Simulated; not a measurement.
# I_O (0) in a 80-atom cell of Ga2O3 (R-3c)

Aim: the structure, spin and electronic states of I_O in Ga2O3 (R-3c) with charge 0. The model is a cell of 80 host atoms with 1 O taken out and 1 I put in.

Calculated with an electronic-structure code; plane-wave PAW DFT, PBEsol; relaxation and single points of a defect supercell.

## (1) Starting point

The cell holds 80 atoms: 32 Ga, 47 O and 1 I. Its edges and angles: a = 10.664 Å, b = 10.664 Å, c = 10.664 Å, α = 55.9°, β = 55.9°, γ = 55.9°. It derives from Ga2O3 (space group R-3c). Nearest the centre at fractional (0.625, 0.276, 0.474): I48 at 0.00 Å, Ga1 at 1.93 Å, Ga42 at 1.93 Å, Ga53 at 2.08 Å, Ga54 at 2.08 Å, O19 at 2.62 Å, O80 at 2.62 Å, O15 at 2.72 Å.

Structure file:

```xyz
80
Lattice="5.0005 2.8870 8.9651 -5.0005 2.8870 8.9651 0.0000 -5.7741 8.9651" Properties=species:S:1:pos:R:3 pbc="T T T"
Ga    0.0000    0.0000   11.5073
Ga    0.0000    0.0000    8.6642
Ga    0.0000    0.0000    1.9403
Ga    0.0000    0.0000    4.7835
O     0.7571    1.5757    5.6032
O     0.9861   -1.4435    5.6032
O    -1.7432   -0.1322    5.6032
O    -0.7571   -1.5757    7.8445
O     1.7432    0.1322    7.8445
O    -0.9861    1.4435    7.8445
Ga    0.0000   -2.8870   15.9899
Ga    0.0000   -2.8870   13.1467
Ga    0.0000   -2.8870    6.4229
Ga    0.0000   -2.8870    9.2661
O     0.7571   -1.3113   10.0857
O     0.9861   -4.3306   10.0857
O    -1.7432   -3.0192   10.0857
O    -0.7571   -4.4628   12.3270
O     1.7432   -2.7548   12.3270
O    -0.9861   -1.4435   12.3270
Ga   -2.5002    1.4435   15.9899
Ga   -2.5002    1.4435   13.1467
Ga   -2.5002    1.4435    6.4229
Ga   -2.5002    1.4435    9.2661
O    -1.7432    3.0192   10.0857
O    -1.5142    0.0000   10.0857
O    -4.2434    1.3113   10.0857
O    -3.2573   -0.1322   12.3270
O    -0.7571    1.5757   12.3270
O    -3.4863    2.8870   12.3270
Ga   -2.5002   -1.4435   20.4724
Ga   -2.5002   -1.4435   17.6293
Ga   -2.5002   -1.4435   10.9054
Ga   -2.5002   -1.4435   13.7486
O    -1.7432    0.1322   14.5683
O    -1.5142   -2.8870   14.5683
O    -4.2434   -1.5757   14.5683
O    -3.2573   -3.0192   16.8096
O    -0.7571   -1.3113   16.8096
O    -3.4863    0.0000   16.8096
Ga    2.5002    1.4435   15.9899
Ga    2.5002    1.4435   13.1467
Ga    2.5002    1.4435    6.4229
Ga    2.5002    1.4435    9.2661
O     3.2573    3.0192   10.0857
O     3.4863    0.0000   10.0857
O     0.7571    1.3113   10.0857
I     1.7432   -0.1322   12.3270
O     4.2434    1.5757   12.3270
O     1.5142    2.8870   12.3270
Ga    2.5002   -1.4435   20.4724
Ga    2.5002   -1.4435   17.6293
Ga    2.5002   -1.4435   10.9054
Ga    2.5002   -1.4435   13.7486
O     3.2573    0.1322   14.5683
O     3.4863   -2.8870   14.5683
O     0.7571   -1.5757   14.5683
O     1.7432   -3.0192   16.8096
O     4.2434   -1.3113   16.8096
O     1.5142    0.0000   16.8096
Ga    0.0000    2.8870   20.4724
Ga    0.0000    2.8870   17.6293
Ga    0.0000    2.8870   10.9054
Ga    0.0000    2.8870   13.7486
O     0.7571    4.4628   14.5683
O     0.9861    1.4435   14.5683
O    -1.7432    2.7548   14.5683
O    -0.7571    1.3113   16.8096
O     1.7432    3.0192   16.8096
O    -0.9861    4.3306   16.8096
Ga    0.0000    0.0000   24.9550
Ga    0.0000    0.0000   22.1118
Ga    0.0000    0.0000   15.3880
Ga    0.0000    0.0000   18.2312
O     0.7571    1.5757   19.0508
O     0.9861   -1.4435   19.0508
O    -1.7432   -0.1322   19.0508
O    -0.7571   -1.5757   21.2921
O     1.7432    0.1322   21.2921
O    -0.9861    1.4435   21.2921
```

The host's dielectric constants go in as inputs: (4.48, 4.48, 4.35) for the electrons alone, (13.06, 13.06, 18.86) with the ions, computed on the host (DFPT, PBEsol).

The cell's shortest repeat is 10.0 Å.

Spin is on, and the cell's moment is fixed at 1 μB.

## (2) Relaxation, PBEsol

Random displacements of about 0.05 Å break the site symmetry at the start, so that the relaxation can reach a distorted minimum if there is one. Forces are taken at one point at (¼, ¼, ¼). The electron count is odd, so at least one spin is unpaired; this run locks the moment at 1 μB.

File q0_M1.relax/input.yaml:

```yaml
crystal:
  lattice:
    - [2.50024695, 1.44351827, 4.48255119]
    - [-2.50024695, 1.44351827, 4.48255119]
    - [0.0, -2.88703649, 4.48255121]
  atoms:
    - { symbol: Ga, position: [0.85571286, 0.85571286, 0.85571286] }
    - { symbol: Ga, position: [0.64428714, 0.64428714, 0.64428714] }
    - { symbol: Ga, position: [0.14428714, 0.14428714, 0.14428714] }
    - { symbol: Ga, position: [0.35571286, 0.35571286, 0.35571286] }
    - { symbol: O, position: [0.75, 0.44719662, 0.05280338] }
    - { symbol: O, position: [0.44719662, 0.05280338, 0.75] }
    - { symbol: O, position: [0.05280338, 0.75, 0.44719662] }
    - { symbol: O, position: [0.25, 0.55280338, 0.94719662] }
    - { symbol: O, position: [0.94719662, 0.25, 0.55280338] }
    - { symbol: O, position: [0.55280338, 0.94719662, 0.25] }
  supercell: [2, 2, 2]
  defects: [{ substitution: { at: 47, symbol: I } }]
basis:
  ecutwfc: 420
  xc_grid: 2
hamiltonian:
  xc: pbesol
kpoints:
  mp_grid: { grid: [1, 1, 1], shift: [0.25, 0.25, 0.25] }
magnetization:
  spin_polarized: true
  initial_magnetization: 1
  spin_locking: { lock_magnetization: hard }
scf:
  occupations: { method: fixed }
  max_iter: 60
output:
  forces: true
  charged_corrections:
    epsilon: [4.48, 4.48, 4.35]
    static_epsilon: [13.06, 13.06, 18.86]
relax:
  f_tol: 0.02
  max_steps: 80
  random_displacement: { amplitude: 0.05, seed: 9712 }
checkpoint:
  write: "../q0_M1.relax.run"
  compress: false
  write_wavefunctions: true
  write_every: 100000
```

Run with:

```bash
dft run input.yaml --threads 8 --pin off --max-ram 22609MiB --backend cpu --events-out ev --progress --plain --runs-dir out
```

Numbers of over 12 decimals in the logs are rounded to 6 here.

The log of the run:

```text
[... repeated set-up lines and file paths are left out, and long positions are rounded to six places ...]
Engine: dft, aarch64-unknown-linux-gnu
Pseudopotentials: kind: paw
Pseudopotential: Ga, paw, valence charge 13, recommended cutoff 420 eV (normal), Ga.paw
Pseudopotential: O, paw, valence charge 6, recommended cutoff 420 eV (normal), O.paw
Pseudopotential: I, paw, valence charge 17, recommended cutoff 420 eV (normal), I.paw
Functional definition: PBEsol
  exchange = pbesol_x
  correlation = pbesol_c
Crystal: 80 atoms, lattice volume = 776.554 Å³
Basis set: ecut = 420 eV, 15215 PW (Γ), exchange–correlation on 144×144×144 points (8 copies of the dense FFT grid, shifted against one another)
Bands: 438, of which v1, the nominal top of the filled ones, is band 358 counted from 1 (357 counted from 0)
Symmetry: 1 space group operations
k-points: 1
Non-local potential: Ga, projectors of the file, l = 0: 2, l = 1: 2, l = 2: 3, l = 3: 1
Non-local potential: O, projectors of the file, l = 0: 2, l = 1: 2, l = 2: 1
Non-local potential: I, projectors of the file, l = 0: 2, l = 1: 2, l = 2: 2, l = 3: 2
PAW form: soft (Blöchl's): semilocal exchange-correlation on the pseudo side does not see the compensation charge
PAW frozen core: Ga, regenerated for the run's functional, and the local potential with it (the file was generated under x = pbe(κ = 0.804, μ = 0.219515), c = pbe(β = 0.066725))
PAW frozen core: O, regenerated for the run's functional, and the local potential with it (the file was generated under x = pbe(κ = 0.804, μ = 0.219515), c = pbe(β = 0.066725))
PAW frozen core: I, regenerated for the run's functional, and the local potential with it (the file was generated under x = pbe(κ = 0.804, μ = 0.219515), c = pbe(β = 0.066725))
PAW one-centre angular grid: Ga, 590 points (default); XC on 64 Gauss nodes
PAW one-centre angular grid: O, 110 points (default); XC on 64 Gauss nodes
PAW one-centre angular grid: I, 590 points (default); XC on 64 Gauss nodes
Initial density: superposition of atomic densities (chi_scale 0.1, normalization cell, long waves kept (reshape's long-wave potential 0.20 eV rms))
Starting moments: Σ|m| = 1 μB on 80 of 80 sites
Initial wavefunctions: pseudopotential atomic-orbital guess
Functional: x = pbesol(κ = 0.804, μ = 0.123457), c = pbesol(β = 0.046)
SCF iter   1: F=—  HF=-153601.223420 eV  |F-HF|=—  |Δ(HF+E_count)|=         —  Δρ=5.49e-2 (↑5.20e-2 ↓5.49e-2)  dr2=3.92e1  dr2_m=1.85e-2  M=1.000 μB ∫|m|=1.074 μB  β_m=0.30  ethr=3.10e-3  ⟨swp⟩=5.0  Hψ=2598  notcnv=0  defer=154
preconditioner: auto → Resta (q_TF=auto, 2.691 Å⁻¹)  ε∞=4.4  [insulator: Δε(μ)=1.721 eV  Ē_g=19.059 eV  n_scr=276 (ndim 8)  ℏωp=35.4 eV  f_vac=0.000  ε∞_Penn≈4.4]
spin=Collinear: Resta preconditioning applied to the charge; magnetization (m = ρ↑ − ρ↓) channel mixes plain (no charge-response kernel on spin).
SCF iter   2: F=—  HF=-153592.956612 eV  |F-HF|=—  |Δ(HF+E_count)|=    8.27e0  Δρ=3.64e-2 (↑3.43e-2 ↓3.64e-2)  dr2=1.73e1  dr2_m=9.52e-3  M=1.000 μB ∫|m|=1.082 μB  β_m=0.56  ethr=3.10e-3  ⟨swp⟩=2.0  Hψ=1566  notcnv=0  defer=154
SCF iter   3: F=—  HF=-153586.471781 eV  |F-HF|=—  |Δ(HF+E_count)|=    6.48e0  Δρ=7.78e-3 (↑7.49e-3 ↓7.78e-3)  dr2=1.11e0  dr2_m=2.35e-4  M=1.000 μB ∫|m|=1.095 μB  β_m=0.58  ethr=2.42e-3  ⟨swp⟩=3.5  Hψ=1227  notcnv=0  defer=156
SCF iter   4: F=—  HF=-153586.181459 eV  |F-HF|=—  |Δ(HF+E_count)|=   2.90e-1  Δρ=1.99e-3 (↑1.99e-3 ↓1.95e-3)  dr2=1.10e-1  dr2_m=4.26e-5  M=1.000 μB ∫|m|=1.114 μB  β_m=0.71  ethr=1.55e-4  ⟨swp⟩=3.0  Hψ=1457  notcnv=0  defer=157
SCF iter   5: F=—  HF=-153586.241577 eV  |F-HF|=—  |Δ(HF+E_count)|=   6.01e-2  Δρ=1.11e-3 (↑1.11e-3 ↓1.08e-3)  dr2=2.86e-2  dr2_m=5.05e-6  M=1.000 μB ∫|m|=1.116 μB  β_m=0.81  ethr=1.54e-5  ⟨swp⟩=2.5  Hψ=1435  notcnv=0  defer=157
SCF iter   6: F=—  HF=-153586.248907 eV  |F-HF|=—  |Δ(HF+E_count)|=   7.33e-3  Δρ=1.69e-4 (↑1.69e-4 ↓1.68e-4)  dr2=8.36e-4  dr2_m=3.05e-6  M=1.000 μB ∫|m|=1.118 μB  β_m=0.91  ethr=4.00e-6  ⟨swp⟩=2.5  Hψ=1337  notcnv=0  defer=157
SCF iter   7: F=—  HF=-153586.249164 eV  |F-HF|=—  |Δ(HF+E_count)|=   2.57e-4  Δρ=1.31e-4 (↑1.31e-4 ↓1.31e-4)  dr2=4.29e-4  dr2_m=1.88e-7  M=1.000 μB ∫|m|=1.117 μB  β_m=0.79  ethr=1.17e-7  ⟨swp⟩=2.0  Hψ=1508  notcnv=0  defer=157
SCF iter   8: F=—  HF=-153586.249097 eV  |F-HF|=—  |Δ(HF+E_count)|=   6.66e-5  Δρ=3.72e-5 (↑3.72e-5 ↓3.71e-5)  dr2=3.71e-5  dr2_m=4.88e-8  M=1.000 μB ∫|m|=1.117 μB  β_m=0.81  ethr=5.99e-8  ⟨swp⟩=2.0  Hψ=1428  notcnv=0  defer=157
SCF iter   9: F=-153586.249105 eV  HF=-153586.249105 eV  |F-HF|=1.68e-7  |Δ(HF+E_count)|=   7.69e-6  Δρ=1.11e-5 (↑1.11e-5 ↓1.11e-5)  dr2=3.67e-6  dr2_m=5.68e-10  M=1.000 μB ∫|m|=1.117 μB  ethr=1.40e-9  ⟨swp⟩=4.0  Hψ=2851  notcnv=0
SCF 1 converged in 9 iterations: F = -153586.249105 eV  dr2 = 3.67e-6
  greatest PAW one-centre occupation: 1.001 electrons in one spin orbital (limit 2), on the I atom at site 47 (counted from 0), in its partial waves of l = 2
relax step   1: F+E_penalty+E_count = -153586.24910490 eV  Δ(F+E_penalty+E_count) = +0.000e0 eV  max|allowed force component| = 1.621e1 eV/Å  Δτ_max = 0.0000 Å  (9 SCF iters, dr2 threshold 1.00e-5 eV, accepted)
[... the SCF cycles and remarks between the steps are left out from here to the last step ...]
relax step   2: F+E_penalty+E_count = -153593.20587257 eV  Δ(F+E_penalty+E_count) = -6.957e0 eV  max|allowed force component| = 6.320e0 eV/Å  Δτ_max = 0.1954 Å  (6 SCF iters, dr2 threshold 1.00e-4 eV, accepted)
relax step   3: F+E_penalty+E_count = -153596.89844760 eV  Δ(F+E_penalty+E_count) = -3.693e0 eV  max|allowed force component| = 2.160e0 eV/Å  Δτ_max = 0.1966 Å  (6 SCF iters, dr2 threshold 1.00e-4 eV, accepted)
relax step   4: F+E_penalty+E_count = -153597.62676918 eV  Δ(F+E_penalty+E_count) = -7.283e-1 eV  max|allowed force component| = 1.544e-1 eV/Å  Δτ_max = 0.1739 Å  (6 SCF iters, dr2 threshold 1.00e-4 eV, accepted)
relax step   5: F+E_penalty+E_count = -153597.65049145 eV  Δ(F+E_penalty+E_count) = -2.372e-2 eV  max|allowed force component| = 2.591e-2 eV/Å  Δτ_max = 0.0349 Å  (7 SCF iters, dr2 threshold 1.49e-6 eV, accepted)
SCF iter   1: F=—  HF=-153597.652453 eV  |F-HF|=—  |Δ(HF+E_count)|=         —  Δρ=3.82e-4 (↑3.58e-4 ↓3.82e-4)  dr2=1.42e-3  dr2_m=1.51e-6  M=1.000 μB ∫|m|=1.117 μB  β_m=0.30  ethr=1.92e-6  ⟨swp⟩=5.0  Hψ=1972  notcnv=0  defer=157
SCF iter   2: F=—  HF=-153597.652170 eV  |F-HF|=—  |Δ(HF+E_count)|=   2.84e-4  Δρ=2.64e-4 (↑2.47e-4 ↓2.64e-4)  dr2=6.63e-4  dr2_m=7.60e-7  M=1.000 μB ∫|m|=1.117 μB  β_m=0.61  ethr=1.98e-7  ⟨swp⟩=2.0  Hψ=968  notcnv=0  defer=157
SCF iter   3: F=—  HF=-153597.651966 eV  |F-HF|=—  |Δ(HF+E_count)|=   2.03e-4  Δρ=2.53e-5 (↑2.49e-5 ↓2.53e-5)  dr2=1.52e-5  dr2_m=5.68e-9  M=1.000 μB ∫|m|=1.117 μB  β_m=0.63  ethr=9.27e-8  ⟨swp⟩=2.0  Hψ=1442  notcnv=0  defer=157
SCF iter   4: F=—  HF=-153597.651193 eV  |F-HF|=—  |Δ(HF+E_count)|=   7.73e-4  Δρ=1.13e-5 (↑1.13e-5 ↓1.13e-5)  dr2=3.44e-6  dr2_m=1.05e-9  M=1.000 μB ∫|m|=1.117 μB  β_m=0.77  ethr=2.12e-9  ⟨swp⟩=2.0  Hψ=1428  notcnv=0  defer=157
SCF iter   5: F=—  HF=-153597.651194 eV  |F-HF|=—  |Δ(HF+E_count)|=   8.65e-7  Δρ=4.97e-6 (↑4.93e-6 ↓4.97e-6)  dr2=6.67e-7  dr2_m=1.72e-10  M=1.000 μB ∫|m|=1.117 μB  β_m=0.73  ethr=4.82e-10  ⟨swp⟩=2.0  Hψ=1440  notcnv=0  defer=157
SCF iter   6: F=-153597.651194 eV  HF=-153597.651194 eV  |F-HF|=4.15e-8  |Δ(HF+E_count)|=   4.67e-8  Δρ=1.62e-6 (↑1.61e-6 ↓1.62e-6)  dr2=7.71e-8  dr2_m=1.34e-11  M=1.000 μB ∫|m|=1.117 μB  ethr=1.40e-11  ⟨swp⟩=2.0  Hψ=2935  notcnv=0
SCF 6 converged in 6 iterations: F = -153597.651194 eV  dr2 = 7.71e-8
relax step   6: F+E_penalty+E_count = -153597.65119413 eV  Δ(F+E_penalty+E_count) = -7.027e-4 eV  max|allowed force component| = 7.759e-3 eV/Å  Δτ_max = 0.0069 Å  (6 SCF iters, accepted)
NSCF: frozen V_eff on 1 k-points
the band table was solved once a step of the walk had ended and its energy, with any forces and stress, was formed, with the checks that follow a solve (3378 applications of the Hamiltonian). They found nothing against the state; [...]
SCF converged after 6 iterations
Stability checked in part: among states of this total moment the steps that led to this state did not find it unstable. No probe was made; neither looks for a lower state of another moment (fixed_total_moment; see scf.lower_state_search)
Magnetization: 1.0000 μB (358.0000 up, 357.0000 down)
Absolute magnetization: 1.0249 μB (∫|ρ↑−ρ↓|, with the PAW one-centre terms)
Spin contamination: 0.0001 ħ² per cell (⟨S²⟩ above its minimum at these occupations)
Per-site moments (μB) at R_I (Å): [(0.00482732, 0.751137), (0.00552315, 0.784535), (0.00527254, 0.792406), [... 77 left out ...]
Free energy (F): -153597.651194 eV
Harris-Foulkes:  -153597.651194 eV  (|F-HF|=4.15e-8)
Internal energy: -153597.651194 eV  (E = F + TS)
E sigma→0 (E₀):  -153597.651194 eV
Fermi energy:    12.685679 (↑ 12.685679, ↓ 10.183388) eV
--- Per-component energies (eV) ---
  E_band       = -46.325038
  E_kinetic    = 12212.924156
  E_local      = -68582.392728  (includes V_loc(G=0)·N_el)
  E_nonlocal   = 16087.970009
  E_hartree    = 31189.785425
  E_xc         = -5721.474733
  E_vxc        = -6368.034769  (∫ρ·V_xc dr)
  E_paw        = -74591.562363  (= ΣΔE_a)
  E_vpaw       = -15776.474274  (= ΣTr[D̂ρ^β])
  E_aug_tail   = 0.112734  (compensation charges beyond the density's cutoff)
  E_ewald      = -64222.699659
  E_core_change = 29.685964  (= ΣΔE_core)
  E_smearing   = -0.000000  (= −TS)
  E_closure    = 0.000000  (closes the sum)
  Σ components = -153597.651194   (vs F -153597.651194, Δ=0.00e0)
--- Forces (eV/Å), atoms counted from 1 ---
  atom   1  Ga     0.00177040     0.00012671     0.00165750
  atom   2  Ga    -0.00043026    -0.00094577    -0.00074766
  [... 12 atoms left out ...]
  atom  15  O      0.00019298     0.00346752     0.00298335
  [... 3 atoms left out ...]
  atom  19  O      0.00221279    -0.00021068     0.00233236
  [... 22 atoms left out ...]
  atom  42  Ga    -0.00066171    -0.00046696    -0.00277034
  [... 4 atoms left out ...]
  atom  47  O     -0.00211113     0.00117903    -0.00064312
  atom  48  I      0.00475605    -0.00776098    -0.00013583
  [... 4 atoms left out ...]
  atom  53  Ga    -0.00048063    -0.00109921    -0.00180585
  atom  54  Ga     0.00183611    -0.00041148     0.00138350
  atom  55  O     -0.00206018     0.00068003    -0.00224204
  [... 24 atoms left out ...]
  atom  80  O     -0.00051941    -0.00254941    -0.00139504
  max |Σ_I F_I| component: 1.21e-4 eV/Å
--- Band table (eV) ---
  k-point 0 ↑: bands = ["-34.2512", "-34.2484", "-34.1764", "-34.1379", [... 430 left out ...] "21.1488", "21.2105", "21.2775", "21.3774"]
  k-point 0 ↓: bands = ["-34.2478", "-34.2450", "-34.1722", "-34.1339", [... 430 left out ...] "21.1785", "21.2402", "21.3076", "21.4051"]
--- Relaxed structure (6 steps of the walk, 6 accepted, 0 SCFs on fresh bases) ---
  F+E_penalty+E_count = -153597.65119413 eV   max|allowed force component| = 7.759e-3 eV/Å
  atoms:
    - { symbol: Ga, position: [0.372227, 0.476901, 0.414584] }
    - { symbol: Ga, position: [0.319304, 0.316712, 0.320596] }
    [... 12 atoms left out ...]
    - { symbol: O, position: [0.364063, 0.221567, 0.527458] }
    [... 3 atoms left out ...]
    - { symbol: O, position: [0.470779, 0.119762, 0.780111] }
    [... 22 atoms left out ...]
    - { symbol: Ga, position: [0.876756, 0.335463, 0.273338] }
    [... 4 atoms left out ...]
    - { symbol: O, position: [0.515109, 0.382995, 0.217111] }
    - { symbol: I, position: [0.624481, 0.295773, 0.454258] }
    [... 4 atoms left out ...]
    - { symbol: Ga, position: [0.553106, 0.053316, 0.582034] }
    - { symbol: Ga, position: [0.695929, 0.168042, 0.696674] }
    - { symbol: O, position: [0.884986, 0.222623, 0.528401] }
    [... 24 atoms left out ...]
    - { symbol: O, position: [0.778242, 0.969957, 0.630252] }
```

Elapsed: 2.7 min, on 8 threads of Arm Neoverse V2, shared host; peak memory 4.1 GiB.

The steps of the relaxation:

```tsv
step	energy less that of the first step (eV)	largest force component (eV/Å)
1	0.0000	16.2055
2	-6.9568	6.3200
3	-10.6493	2.1604
4	-11.3777	0.1544
5	-11.4014	0.0259
6	-11.4021	0.0078
```

The atoms that moved most (Å, from the sites as typed, ahead of the random displacement, the mean shift of all atoms taken out):

```tsv
atom	dx	dy	dz	length
Ga1	-0.523	0.063	-0.174	0.555
Ga42	0.207	0.483	0.175	0.554
Ga53	-0.001	-0.161	-0.247	0.295
Ga54	0.140	-0.080	0.247	0.295
O7	0.176	0.109	0.136	0.247
O26	-0.182	-0.098	-0.136	0.247
I48	-0.099	0.171	-0.001	0.198
Ga33	-0.138	-0.102	-0.020	0.173
```

The largest force component ends at 0.0078 eV/Å, within the tolerance of 0.02 eV/Å. The energy fell by 11.40 eV, counted from the randomly displaced start.

Neighbours of I48 at the end:

```tsv
atom	distance (Å)
Ga1	2.384
Ga42	2.384
Ga53	2.493
Ga54	2.493
O80	2.836
O19	2.836
O47	2.842
O66	2.842
O15	2.879
O55	2.880
```

(Continued in part 2 of 2.)

[Logs are printed without paths, hosts, clocks, repeated set-up lines and the standing remarks that a program may print on its own settings, such as how far it seeks lower states.]

[Hosts, paths, dates, database ids (printed as entryN), source tags and the programs' standing remarks are cut or masked in the printed files.]

[A defect's name tells the site on which it was built; relaxed atoms can leave that site.]

[For some hosts the program warned that the k-mesh of the response run may be too coarse for force constants and the static dielectric constant; such warnings are not shown here.]
